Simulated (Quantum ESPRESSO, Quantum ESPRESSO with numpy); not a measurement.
Entries from a set of simulations; values are calculated unless marked as measured.

```xyz
3
Lattice="0.000 3.703 3.703 3.703 0.000 3.703 3.703 3.703 0.000" Properties=species:S:1:pos:R:3 pbc="T T T" subject="What limits the mobility in K2Se" method="DFT LDA, scalar-relativistic, plane waves, GBRV ultrasoft pseudopotentials" program="Quantum ESPRESSO 7.5 and Quantum ESPRESSO with numpy post-processing" settings_of_one_run="cutoff 40 Ry, 6×6×6 k-mesh, fixed occupations, acoustic sum rule “simple”, q direction (1, 0, 0)" notes="The continuum model cannot tell whether a carrier traps itself on a few atoms, as holes do in many halides and oxides. Two models stand side by side: the polaron model dresses the carrier and counts polar modes alone, while the relaxation-time model keeps the bare mass and adds acoustic and impurity scattering, so their mobilities need not agree. Hellwarth’s formula also reads low where kT is well under the phonon energy, by about 3kT/2ħω. These are closed-form models on parabolic, isotropic bands, good for trends. They leave out intervalley, optical deformation and piezoelectric scattering, so where polar coupling is weak the mobilities can be several times too high, for holes up to ten times. Semilocal functionals usually give gaps that are too small, and light masses that are too light along with them. Spin–orbit coupling is left out, which can shift and split bands of the heavier elements." electron_polaron="α = 1.53, binding 34.5 meV, Hellwarth mobility (polar modes) 64.7 cm²/Vs at 300 K" hole_polaron="α = 7.88, binding 210 meV, Hellwarth mobility (polar modes) 0.0732 cm²/Vs at 300 K" electron_mobility_model_300_k_1e17_cm_minus3="81.3 cm²/Vs" electron_hydrogenic_level="129 meV, effective-mass donor or acceptor, conductivity mass and static constant" electron_bohr_radius="9.89 Å"
K     1.852    1.852    1.852
K     5.555    5.555    5.555
Se    0.000    0.000    0.000
```

Wall times in the study that this comes from, which may hold more runs than are used here (LDA, K2Se, 3 atoms, cutoff 40 Ry), on shared hosts:

| program | run | k-mesh | dense mesh | hardware | runs | wall time |
| --- | --- | --- | --- | --- | --- | --- |
| Quantum ESPRESSO's pw.x | SCF | 4×4×4 | – | 4 MPI ranks of Arm Neoverse V2 | 5 | 4.5 to 13 s each |
| Quantum ESPRESSO's pw.x | cell relaxation | 6×6×6 | – | 4 MPI ranks of Arm Neoverse V2 | 1 | 70 s |
| Quantum ESPRESSO's pw.x | SCF | 6×6×6 | – | 4 MPI ranks of Arm Neoverse V2 | 1 | 11 s |
| Quantum ESPRESSO's pw.x | states at fixed density | 14×14×14 | 14×14×14 | 4 MPI ranks of Arm Neoverse V2 | 1 | 53 s |
| Quantum ESPRESSO's pw.x | bands at fixed density | – | – | 4 MPI ranks of Arm Neoverse V2 | 8 | 2.8 to 51 s each |
| Quantum ESPRESSO's pw.x | relaxation of atoms | 4×4×4 | – | 4 MPI ranks of Arm Neoverse V2 | 2 | 37 to 44 s each |
| Quantum ESPRESSO's ph.x | phonons by linear response | 6×6×6 | – | 4 MPI ranks of Arm Neoverse V2 | 1 | 2.3 min |
| Quantum ESPRESSO's dynmat.x | zone-centre modes, IR and Raman | 6×6×6 | – | 1 thread of Arm Neoverse V2 | 2 | 0.46 s each |

Each time is that of one step. Some steps read the files of earlier runs, which need not all be listed here.

[Launcher and loader lines and one remark on files are left out of these logs.]

[Logs are printed without paths, hosts, clocks, repeated set-up lines and the standing remarks that a program may print on its own settings, such as how far it seeks lower states.]

[Hosts, paths, dates, database ids (printed as entryN), source tags and the programs' standing remarks are cut or masked in the printed files.]
